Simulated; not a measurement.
# From PBE to G0W0: BaZrO3 (Pm-3m)

Aim: the quasiparticle gap of BaZrO3 (Pm-3m), starting from PBE.

Calculated with an electronic-structure code; PBE, then G0W0 on it, plane waves, PAW.

## (1) The starting structure

Symmetry: Pm-3m, No. 221, cubic system. The conventional cell has a = 4.191 Å, b = 4.191 Å, c = 4.191 Å, α = 90.00°, β = 90.00°, γ = 90.00°. Ba has 12 O at 2.96 Å nearest. Zr has 6 O at 2.10 Å nearest. O has 2 Zr at 2.10 Å and 4 Ba at 2.96 Å nearest. Farther neighbours and most contacts between anions are not listed.

The cell and positions come from the Crystallography Open Database and are kept as given unless a step says otherwise. Spin-orbit coupling is left out unless a step names it. The default PAW set here is soft_2. Its files were made with PBE.

## (2) Bands along the symmetry lines

Levels along a band path and on the mesh show where this functional puts the band edges.

This step: DFT, PBE, plane waves, PAW.

input.yaml reads:

```yaml
crystal:
  lattice:
    - [4.19134, 0.0, 0.0]
    - [0.0, 4.19134, 0.0]
    - [0.0, 0.0, 4.19134]
  atoms:
    - { symbol: Ba, position: [0.0, 0.0, 0.0] }
    - { symbol: Zr, position: [0.5, 0.5, 0.5] }
    - { symbol: O, position: [0.0, 0.5, 0.5] }
    - { symbol: O, position: [0.5, 0.0, 0.5] }
    - { symbol: O, position: [0.5, 0.5, 0.0] }
kpoints:
  mp_grid: { grid: [6, 6, 6] }
  band_path:
    path:
      - [[0.0, 0.0, 0.0], [0.0, 0.5, 0.0], [0.5, 0.5, 0.0], [0.0, 0.0, 0.0], [0.5, 0.5, 0.5], [0.0, 0.5, 0.0]]
      - [[0.5, 0.5, 0.5], [0.5, 0.5, 0.0]]
    npoints: 10
hamiltonian:
  xc: pbe
scf:
  occupations: { method: fermi_dirac, width: 0.02 }
  n_extra_bands: 5
output:
  eigenvalues: true
  forces: true
  stress: true
  write_density: true
  write_potential: true
  elf: true
  volumetric_format: npy
```

Launch:

```bash
$ dft run input.yaml --threads 3 --pin off --max-ram 64512MiB --backend cuda --events-out ev --progress --plain --runs-dir out --devices 1 --max-vram 24GiB  # rebuilt from the run's record
```

Numbers of over 12 decimals in the logs are rounded to 6 here.

The log of the run:

```text
scf.n_extra_bands = 5 over 20 filled bands (N_el = 40.0): the run solves 25 bands
GPUs: using 1 of 1 available (devices: 1).
Engine: dft, x86_64-unknown-linux-gnu
Pseudopotentials: kind: paw
Pseudopotential: Ba, paw, valence charge 10, recommended cutoff 420 eV (normal), Ba.paw
Pseudopotential: Zr, paw, valence charge 12, recommended cutoff 420 eV (normal), Zr.paw
Pseudopotential: O, paw, valence charge 6, recommended cutoff 420 eV (normal), O.paw
Functional definition: PBE
  parameter kappa = 0.804
  parameter beta = 0.066725
  exchange = pbe_x(kappa = kappa, mu = beta*pi^2/3)
  correlation = pbe_c(beta = beta)
device memory: the entry about to start is reckoned to put 1.0 GiB on a device that reports 51.5 GiB free (of which the cap on the GPU budget leaves the run 24.0 GiB)
GPU FFT provider: cuFFT
GPU libraries: cuBLAS 13.8.2, cuFFT 12.4.0, cuSOLVER 12.3.4
Crystal: 5 atoms, lattice volume = 73.631 Å³
Basis set: ecut = 420 eV, 1419 PW (Γ), exchange–correlation on 60×60×60 points (8 copies of the dense FFT grid, shifted against one another)
Bands: 25, of which v1, the nominal top of the filled ones, is band 20 counted from 1 (19 counted from 0)
Symmetry: 48 space group operations
Space group: Pm-3m (ITA 221), of the structure as read, at distance tolerance 4.2e-5 Å
k-points: 20 of 216
Non-local potential: Ba, projectors of the file, l = 0: 3, l = 1: 2, l = 2: 2, l = 3: 2
Non-local potential: Zr, projectors of the file, l = 0: 3, l = 1: 2, l = 2: 2, l = 3: 2
Non-local potential: O, projectors of the file, l = 0: 2, l = 1: 2, l = 2: 1
PAW form: soft (Blöchl's): semilocal exchange-correlation on the pseudo side does not see the compensation charge
PAW one-centre angular grid: Ba, 194 points (default); XC on 64 Gauss nodes
PAW one-centre angular grid: Zr, 590 points (default); XC on 64 Gauss nodes
PAW one-centre angular grid: O, 110 points (default); XC on 64 Gauss nodes
Initial density: superposition of atomic densities (neutral atoms: chi_scale 0, normalization atom), corrected by the library's trained network
Initial wavefunctions: pseudopotential atomic-orbital guess
GPU buffer pool allocated for 27000 grid points (all kernels)
GPU transforms: local potential and band sums: pruned to the plane-wave sphere, on 30×30×30
Functional: x = pbe(κ = 0.804, μ = 0.219515), c = pbe(β = 0.066725)
SCF iter   1: F=—  HF=-11844.670458 eV  |F-HF|=—  |Δ(HF+E_count)|=         —  Δρ=8.29e-4  dr2=2.16e-4  ethr=1.77e-3  ⟨swp⟩=8.1  Hψ=2762  notcnv=0
preconditioner: auto → Resta (q_TF=auto, 2.464 Å⁻¹)  ε∞=3.7  [insulator: Δε(μ)=3.227 eV  Ē_g=16.139 eV  σ=0.020 eV  W_gap=1.00  n_scr=18 (ndim 8)  ℏωp=26.7 eV  f_vac=0.000  D(μ)=0.00/eV (n_scr^D=0)  ε∞_Penn≈3.7]
SCF iter   2: F=—  HF=-11844.670646 eV  |F-HF|=—  |Δ(HF+E_count)|=   1.88e-4  Δρ=4.28e-4  dr2=5.68e-5  ethr=5.40e-7  ⟨swp⟩=2.9  Hψ=1146  notcnv=0  defer=11
SCF iter   3: F=—  HF=-11844.670705 eV  |F-HF|=—  |Δ(HF+E_count)|=   5.89e-5  Δρ=3.32e-4  dr2=6.47e-5  ethr=1.42e-7  ⟨swp⟩=2.0  Hψ=785  notcnv=0  defer=13
SCF iter   4: F=—  HF=-11844.670690 eV  |F-HF|=—  |Δ(HF+E_count)|=   1.43e-5  Δρ=6.46e-5  dr2=1.11e-6  ethr=1.42e-7  ⟨swp⟩=2.0  Hψ=752  notcnv=0  defer=13
SCF iter   5: F=—  HF=-11844.670693 eV  |F-HF|=—  |Δ(HF+E_count)|=   2.86e-6  Δρ=1.53e-5  dr2=1.71e-7  ethr=2.78e-9  ⟨swp⟩=2.1  Hψ=843  notcnv=0  defer=12
SCF iter   6: F=-11844.670693 eV  HF=-11844.670693 eV  |F-HF|=1.29e-8  |Δ(HF+E_count)|=   4.31e-9  Δρ=4.49e-6  dr2=1.71e-8  ethr=2.50e-10  ⟨swp⟩=12.3  Hψ=3865  notcnv=0
SCF 1 converged in 6 iterations: F = -11844.670693 eV  dr2 = 1.71e-8
  greatest PAW one-centre occupation: 0.995 electrons in one spin orbital (limit 2), on the Zr atom at site 1 (counted from 0), in its partial waves of l = 0
device memory: the entry about to start is reckoned to put 1.6 GiB on a device that reports 73.7 GiB free (of which the cap on the GPU budget leaves the run 24.0 GiB)
NSCF: frozen V_eff on 62 k-points, pencils in batches of 32, up to order 112
SCF converged after 6 iterations
Free energy (F): -11844.670693 eV
Harris-Foulkes:  -11844.670693 eV  (|F-HF|=1.29e-8)
Internal energy: -11844.670693 eV  (E = F + TS)
E sigma→0 (E₀):  -11844.670693 eV
Fermi energy:    11.459224 eV
--- Per-component energies (eV) ---
  E_band       = -90.945251
  E_kinetic    = 1034.034132
  E_local      = -1940.231053  (includes V_loc(G=0)·N_el)
  E_nonlocal   = 275.969233
  E_hartree    = 688.075098
  E_xc         = -556.324576
  E_vxc        = -615.812793  (∫ρ·V_xc dr)
  E_paw        = -8652.423901  (= ΣΔE_a)
  E_vpaw       = -221.058487  (= ΣTr[D̂ρ^β])
  E_aug_tail   = 0.007365  (compensation charges beyond the density's cutoff)
  E_ewald      = -2693.776990
  E_smearing   = -0.000000  (= −TS)
  E_closure    = -0.000000  (closes the sum)
  Σ components = -11844.670693   (vs F -11844.670693, Δ=0.00e0)
--- Forces (eV/Å), atoms counted from 1 ---
  atom   1  Ba    -0.00000000     0.00000000     0.00000000
  atom   2  Zr     0.00000000     0.00000000     0.00000000
  atom   3  O     -0.00000000     0.00000000     0.00000000
  atom   4  O      0.00000000     0.00000000     0.00000000
  atom   5  O     -0.00000000     0.00000000    -0.00000000
  max |Σ_I F_I| component: 1.11e-26 eV/Å
--- Stress (GPa, compression-positive) ---
        4.049005       0.000000       0.000000
        0.000000       4.049005       0.000000
        0.000000       0.000000       4.049005
  P = ⅓ Tr σ = 4.0490 GPa (40.490 kbar)
--- Band table (eV; the first three rows and the last of 20) ---
  k-point 0: bands = [... 16 lower, 8.8319, 9.6342, 9.6342, 9.6342, 13.0704, 13.0704, 13.0704, 14.5806, ... 1 higher]
  k-point 1: bands = [... 16 lower, 8.6510, 8.9891, 9.5481, 9.5481, 13.1518, 13.6670, 13.6670, 14.9943, ... 1 higher]
  k-point 2: bands = [... 16 lower, 8.3048, 8.3345, 9.4411, 9.4411, 13.3338, 14.8665, 14.8665, 15.8603, ... 1 higher]
  k-point 19: bands = [... 16 lower, 7.3381, 9.8301, 9.8301, 9.8301, 15.9005, 15.9005, 15.9005, 16.8293, ... 1 higher]
```

Wall time 6.6 s (1 × NVIDIA H100 80GB HBM3 (shared by 3 runs) with 3 threads of AMD EPYC 7R13 (Zen 3), shared host); peak memory 0.99 GiB; 2.7 s of CPU time.

The column dr2 measures how far the density is from self-consistency, as an energy; F and HF (Harris–Foulkes) agree once it is small.

This step gave:

```yaml
pressure: 4.049 GPa
filled_bands: 20
gap: 3.240 eV
valence_top_at: R
conduction_bottom_at: Γ
least_direct_gap: 3.436 eV
```

Over mesh and path the gap is 3.240 eV, from k = (0.500, 0.500, 0.500) to k = Γ. The least direct gap found is 3.436 eV, at k = Γ. The pressure in this cell is 4 GPa; the cell is kept.

Electronic bands along the path, in eV, zero at the top of the highest nominally filled band:

| point | band 17 | band 18 | band 19 | band 20 | band 21 | band 22 | band 23 | band 24 |
| --- | --- | --- | --- | --- | --- | --- | --- | --- |
| Γ | -1.00 | -0.20 | -0.20 | -0.20 | 3.24 | 3.24 | 3.24 | 4.75 |
| halfway | -1.34 | -1.25 | -0.34 | -0.34 | 3.41 | 4.42 | 4.42 | 5.59 |
| X | -1.72 | -1.64 | -0.43 | -0.43 | 3.61 | 5.72 | 5.72 | 6.52 |
| halfway | -1.28 | -1.08 | -0.65 | -0.44 | 4.66 | 5.71 | 5.91 | 7.19 |
| M | -0.90 | -0.90 | -0.77 | -0.05 | 5.71 | 5.71 | 6.52 | 6.58 |
| halfway | -1.37 | -0.97 | -0.55 | -0.50 | 4.49 | 4.57 | 4.86 | 6.44 |
| Γ | -1.00 | -0.20 | -0.20 | -0.20 | 3.24 | 3.24 | 3.24 | 4.75 |
| halfway | -2.02 | -0.69 | -0.69 | -0.53 | 5.01 | 5.01 | 5.27 | 7.05 |
| R | -2.49 | 0.00 | 0.00 | 0.00 | 6.07 | 6.07 | 6.07 | 7.00 |
| halfway | -1.96 | -0.81 | -0.53 | -0.43 | 5.28 | 5.94 | 6.07 | 7.26 |
| X | -1.72 | -1.64 | -0.43 | -0.43 | 3.61 | 5.72 | 5.72 | 6.52 |
| jump to R | -2.49 | 0.00 | 0.00 | 0.00 | 6.07 | 6.07 | 6.07 | 7.00 |
| halfway | -2.30 | -0.48 | -0.48 | -0.02 | 6.04 | 6.04 | 6.36 | 6.80 |
| M | -0.90 | -0.90 | -0.77 | -0.05 | 5.71 | 5.71 | 6.52 | 6.58 |

ELF in the ac plane at fractional y = 0.500, with atoms of Zr and O within 0.2 Å of it. It is the smooth field of the valence electrons, not physical close to the nuclei.

Values, 14 rows by 14 columns, each cell a mean:
```
0.02 0.02 0.09 0.34 0.71 0.81 0.69 0.60 0.77 0.80 0.59 0.25 0.04 0.02
0.05 0.04 0.06 0.20 0.58 0.77 0.81 0.81 0.81 0.74 0.43 0.15 0.05 0.04
0.30 0.23 0.11 0.09 0.21 0.35 0.45 0.47 0.42 0.32 0.15 0.08 0.15 0.25
0.63 0.56 0.31 0.11 0.08 0.16 0.30 0.33 0.25 0.13 0.07 0.15 0.43 0.59
0.80 0.80 0.61 0.23 0.21 0.56 0.76 0.77 0.72 0.47 0.13 0.32 0.74 0.80
0.70 0.79 0.72 0.30 0.41 0.76 0.71 0.61 0.77 0.72 0.25 0.42 0.81 0.77
0.39 0.68 0.75 0.34 0.52 0.78 0.39 0.14 0.61 0.77 0.33 0.47 0.81 0.60
0.56 0.74 0.74 0.32 0.48 0.78 0.57 0.39 0.71 0.76 0.30 0.45 0.81 0.69
0.80 0.81 0.65 0.25 0.27 0.64 0.78 0.78 0.76 0.56 0.16 0.35 0.77 0.81
0.74 0.69 0.45 0.15 0.10 0.27 0.48 0.52 0.41 0.21 0.08 0.21 0.58 0.71
0.39 0.31 0.14 0.08 0.15 0.25 0.32 0.34 0.30 0.23 0.11 0.09 0.20 0.34
0.11 0.08 0.06 0.14 0.45 0.65 0.74 0.75 0.72 0.61 0.31 0.11 0.06 0.09
0.02 0.02 0.08 0.31 0.69 0.81 0.74 0.68 0.79 0.80 0.56 0.23 0.04 0.02
0.01 0.02 0.11 0.39 0.74 0.80 0.56 0.39 0.70 0.80 0.63 0.30 0.05 0.02
```
Columns run along a (4.2 Å), rows up along c (4.2 Å). Atoms in or near the plane, at fractional coordinates: Zr at (0.50, 0.50), O at (0.00, 0.50), O at (0.50, 0.00).

Electrostatic potential energy in the ac plane at fractional y = 0.500, with atoms of Zr and O within 0.2 Å of it. With pseudopotentials it is smooth inside the atoms' cores, unlike the true potential.

Values in eV, 14 rows by 14 columns, each cell a mean:
```
 13  14  14  15  12  -6 -29 -34 -22   1  15  15  14  14
 14  14  14  15  13   7 -11 -16  -4  10  14  15  14  14
 15  15  14  13  12   9   7   6   8  10  13  14  15  15
 15  14  14  12   8   3  -3  -5  -1   4  10  13  14  15
 -4   4  11   9   0 -15 -33 -37 -27 -11   4  10  10   1
-28 -19   4   6  -9 -33 -55 -57 -49 -27  -1   8  -4 -22
-43 -30  -5   4 -15 -44 -59 -59 -57 -37  -5   6 -16 -34
-36 -26  -1   5 -13 -40 -59 -59 -55 -33  -3   7 -11 -29
-11  -3  11   8  -3 -20 -40 -44 -33 -15   3   9   7  -6
 11  13  13  11   5  -3 -13 -15  -9   0   8  12  13  12
 14  15  14  13  11   8   5   4   6   9  12  13  15  15
 14  14  14  14  13  11  -1  -5   4  11  14  14  14  14
 14  14  14  15  13  -3 -26 -30 -19   4  14  15  14  14
 14  14  14  14  11 -11 -36 -43 -28  -4  15  15  14  13
```
Columns run along a (4.2 Å; values clipped at the 3rd and 97th percentile), rows up along c (4.2 Å). Atoms in or near the plane, at fractional coordinates: Zr at (0.50, 0.50), O at (0.00, 0.50), O at (0.50, 0.00).

## (3) The quasiparticle correction

G0W0 replaces the xc potential by a self-energy built once from the orbitals of the start. Levels are corrected in the window of bands that the input names, at points of the mesh.

This step: G0W0 on PBE, plane waves, PAW.

input.yaml, the sections that differ from step 2:

```yaml
kpoints:
  mp_grid: { grid: [4, 4, 4] }
scf:
  occupations: { method: fixed }
gw:
  n_empty_bands: 472
  ecut_chi: 200.0
  qp_bands: [v2, c2]
  qp_kpoints: band_edges
  screening: { model: contour_deformation }
# crystal, hamiltonian: as in step 2
# output: removed
```

The log of the run:

```text
GPUs: using 1 of 1 available (devices: 1).
[...]
GPU FFT provider: cuFFT
GPU libraries: cuBLAS 13.8.2, cuFFT 12.4.0, cuSOLVER 12.3.4
Crystal: 5 atoms, lattice volume = 73.631 Å³
Basis set: ecut = 420 eV, 1419 PW (Γ)
Bands: 25, of which v1, the nominal top of the filled ones, is band 20 counted from 1 (19 counted from 0)
Symmetry: 48 space group operations
[...]
k-points: 10 of 64
[...]
GPU buffer pool allocated for 27000 grid points (all kernels)
[...]
SCF iter   1: F=—  HF=-11844.660327 eV  |F-HF|=—  |Δ(HF+E_count)|=         —  Δρ=6.78e-4  dr2=9.52e-5  ethr=1.77e-3  ⟨swp⟩=4.1  Hψ=1090  notcnv=0  defer=22
[...]
SCF iter   6: F=-11844.660692 eV  HF=-11844.660692 eV  |F-HF|=4.03e-9  |Δ(HF+E_count)|=   1.68e-8  Δρ=2.87e-6  dr2=6.47e-9  ethr=2.50e-10  ⟨swp⟩=9.0  Hψ=1066  notcnv=0
SCF 1 converged in 6 iterations: F = -11844.660692 eV  dr2 = 6.47e-9
[...]
NSCF: frozen V_eff on 10 k-points, pencils in batches of 32, up to order 100
the band table was solved once the SCF had ended and its energy, with any forces and stress, was formed, with the checks that follow a solve (1141 applications of the Hamiltonian). They found nothing against the state; the energy, forces and stress were not computed again (output.eigenvalues in the input reference)
[...]
NSCF: frozen V_eff on 10 k-points
G₀W₀ screening: q 1/10
[... further progress lines ...]
SCF converged after 6 iterations
Free energy (F): -11844.660692 eV
[...]
Internal energy: -11844.660692 eV  (E = F + TS)
E sigma→0 (E₀):  -11844.660692 eV
Fermi energy:    9.832809 eV
[...]
--- Band table (eV; the first three rows and the last of 10) ---
  k-point 0: bands = [... 16 lower, 8.8343, 9.6370, 9.6370, 9.6370, 13.0668, 13.0668, 13.0668, 14.5816, ... 1 higher]
  k-point 1: bands = [... 16 lower, 8.4886, 8.5865, 9.4899, 9.4899, 13.2353, 14.2512, 14.2512, 15.4179, ... 1 higher]
  k-point 2: bands = [... 16 lower, 8.1127, 8.1947, 9.4072, 9.4072, 13.4330, 15.5478, 15.5478, 16.3475, ... 1 higher]
  k-point 9: bands = [... 16 lower, 7.3392, 9.8328, 9.8328, 9.8328, 15.9012, 15.9012, 15.9012, 16.8255, ... 1 higher]
--- G₀W₀: contour deformation, 6 samples at zero and on the imaginary axis and 1 off it, 64 q-points, 472 empty bands' worth ---
  eigenvalues of the whole cell's RPA ε∞ on this k-mesh (on a slab, of 1 + 4πα/V) = 4.7339, 4.7339, 4.7339; static W/v taken at q = 0 is 0.211241
  bands read: the sum over 492 bands ends inside a degenerate multiplet in 3 slots, whose members it reads at an even weight; the widest, k=0: bands 492 to 494 (counted from 1) at 1/3 each
  gw.qp_kpoints: band_edges: 8 of 10 stored k-points solved, in 1 pass; an edge of the gap read off the rows below is read off those points alone
    valence top: of the k-points left out ik 3 came nearest to being solved in a further pass, in band 19 (counted from 1, as in the quasiparticle table): it holds the edge there only if its correction is more favourable than any solved in that band by at least 0.548 eV; those differ by 0.164 eV
    conduction bottom: of the k-points left out ik 3 came nearest to being solved in a further pass, in band 21 (counted from 1, as in the quasiparticle table): it holds the edge there only if its correction is more favourable than any solved in that band by at least 1.145 eV; those differ by 0.371 eV
    ik  band        ε_KS         Σx   Σc(E_QP)       V_xc       Z   E_QP_lin       E_QP  E_QP is
     0    19      9.6370   -26.4403     4.3608   -21.2626  0.7500     8.8109     8.8200  root
     0    20      9.6370   -26.4403     4.3608   -21.2626  0.7500     8.8109     8.8200  root
     0    21     13.0668    -9.5629    -4.8757   -15.1695  0.8120    13.8029    13.7977  root
     0    22     13.0668    -9.5629    -4.8757   -15.1695  0.8120    13.8029    13.7977  root
     1    19      9.4899   -26.4630     4.3835   -21.2396  0.7508     8.6404     8.6501  root
     1    20      9.4899   -26.4630     4.3835   -21.2396  0.7508     8.6404     8.6501  root
     1    21     13.2353    -9.7662    -4.9801   -15.5204  0.8095    14.0155    14.0094  root
     1    22     14.2512   -11.1355    -4.9431   -16.9231  0.7939    15.1039    15.0957  root
     2    19      9.4072   -26.6002     4.4371   -21.3041  0.7511     8.5380     8.5483  root
     2    20      9.4072   -26.6002     4.4371   -21.3041  0.7511     8.5380     8.5483  root
     2    21     13.4330   -10.0640    -5.1213   -16.0176  0.8058    14.2728    14.2654  root
     2    22     15.5478   -12.5469    -5.4757   -19.0368  0.7692    16.5786    16.5619  root
     4    19      9.1804   -26.6134     4.4270   -21.2895  0.7536     8.2724     8.2836  root
     4    20      9.3957   -24.8501     4.2966   -19.7310  0.7415     8.5628     8.5731  root
     4    21     14.4845   -11.5322    -5.1166   -17.5613  0.7886    15.4072    15.3969  root
     4    22     15.5327   -12.7079    -5.3515   -19.0613  0.7693    16.5503    16.5345  root
     5    19      9.0648   -26.8005     4.4991   -21.3746  0.7540     8.1259     8.1381  root
     5    20      9.7849   -25.3642     4.3098   -20.2764  0.7418     8.9982     9.0069  root
     5    21     15.5397   -12.8707    -5.2955   -19.1633  0.7684    16.5523    16.5367  root
     5    22     15.5397   -12.8707    -5.2955   -19.1633  0.7684    16.5523    16.5367  root
     7    19      9.3031   -24.6951     4.2959   -19.5622  0.7417     8.4552     8.4662  root
     7    20      9.4067   -24.7713     4.3026   -19.6553  0.7410     8.5833     8.5934  root
     7    21     15.1078   -11.6974    -5.1858   -17.8145  0.7827    16.0509    16.0390  root
     7    22     15.7646   -11.2933    -5.2630   -17.4687  0.7800    16.6891    16.6769  root
     8    19      9.3560   -24.7951     4.3043   -19.6652  0.7415     8.5199     8.5304  root
     8    20      9.8090   -25.4282     4.3100   -20.3473  0.7418     9.0296     9.0381  root
     8    21     15.8659   -11.9839    -5.2335   -18.1691  0.7742    16.8313    16.8176  root
     8    22     15.8659   -11.9839    -5.2335   -18.1691  0.7742    16.8313    16.8176  root
     9    19      9.8328   -25.4957     4.3108   -20.4220  0.7417     9.0616     9.0698  root
     9    20      9.8328   -25.4957     4.3108   -20.4220  0.7417     9.0616     9.0698  root
     9    21     15.9012    -7.5861    -4.4779   -12.6896  0.8267    16.5305    16.5269  root
     9    22     15.9012    -7.5861    -4.4779   -12.6896  0.8267    16.5305    16.5269  root
```

The job ended after 14 s (1 × NVIDIA H100 80GB HBM3 (shared by 3 runs) with 3 threads; peak memory 1.6 GiB; 15 s of CPU time).

Numbers from this step:

| Item | Value |
| --- | --- |
| bands summed | 492 |
| RPA ε∞ on this mesh (eigenvalues) | 4.734, 4.734, 4.734 |
| plane waves in the screening matrix | 461 |
| q-points in the mesh | 64 |
| G0W0 gap over the corrected points | 4.728 eV |
| k of the valence top | -0.5, -0.5, -0.5 |
| k of the conduction bottom | 0, 0, 0 |
| starting gap on the mesh | 3.234 eV |
| Z at the valence top | 0.7417 |
| Z at the conduction bottom | 0.8120 |
| least direct G0W0 gap over the corrected points | 4.978 eV |

Over 8 of 10 irreducible mesh points the G0W0 gap is 4.728 eV, from k = (-0.500, -0.500, -0.500) to k = Γ. The PBE gap of this run on the mesh is 3.234 eV. The two states that bound the G0W0 gap lie that far apart at the start, so the correction of the gap is 4.728 − 3.234 = +1.494 eV. The start of this run differs from the step before in mesh (6×6×6 and 4×4×4).

Labels follow the order of the start: v1 is the top filled band, c1 the lowest empty one; levels that stay degenerate share a row, the window can cut a multiplet, doubted levels are not marked in this list, bands outside the window were not corrected, and the list may be a part of the corrected levels. Levels before and after the correction, in eV, zero at the valence-band top of each column:

|  | conduction bottom | valence top |
| --- | --- | --- |
| Kohn-Sham | 3.23 | 0.00 |
| G0W0 | 4.73 | 0.00 |

|  | level | occupation | energy (eV) |
| --- | --- | --- | --- |
| Kohn-Sham | Γ v2-v1 | 2 | -0.196 |
| Kohn-Sham | Γ c1-c2 | 0 | 3.234 |
| Kohn-Sham | (-0.5 -0.5 -0.5) v2-v1 | 2 | 0.000 |
| Kohn-Sham | (-0.5 -0.5 -0.5) c1-c2 | 0 | 6.068 |
| G0W0 | Γ v2-v1 | 2 | -0.250 |
| G0W0 | Γ c1-c2 | 0 | 4.728 |
| G0W0 | (-0.5 -0.5 -0.5) v2-v1 | 2 | 0.000 |
| G0W0 | (-0.5 -0.5 -0.5) c1-c2 | 0 | 7.457 |

The parts of the quasiparticle energy for the two states that bound the G0W0 gap, in eV on the run's own scale (QP = start + Σx + Σc − Vxc, with Σc at the quasiparticle energy):

| edge | k | band | start | Σx | Σc | Vxc | Z | QP |
| --- | --- | --- | --- | --- | --- | --- | --- | --- |
| valence top | (-0.500, -0.500, -0.500) | 19 | 9.833 | −25.496 | 4.311 | −20.422 | 0.742 | 9.070 |
| conduction bottom | Γ | 21 | 13.067 | −9.563 | −4.876 | −15.169 | 0.812 | 13.798 |

(Part 1 of 2 ends here.)

[Paths, hosts, dates, memory and timing lines, banners, echoed tables and standing remarks are left out of the program output.]

[Logs are printed without paths, hosts, clocks, repeated set-up lines and the standing remarks that a program may print on its own settings, such as how far it seeks lower states.]

[Runs of the session that timed out or met a known fault of the program may be left out.]

[Cells called generated may have been cut or substituted from an entry of the Crystallography Open Database or the Materials Project.]

[Hosts, paths, dates, database ids (printed as entryN), source tags and the programs' standing remarks are cut or masked in the printed files.]

[Where an RPA ε∞ is given, it is that of the G0W0 mesh and is not shown converged in it. Names of k-points follow the symmetry that the program found, which can be lower than the space group named. Band edges on a path are those of the sampled points; other points can move an edge, and change direct to indirect where valleys lie close.]

[Hybrid gaps are those of their k-mesh and are not shown converged in it.]
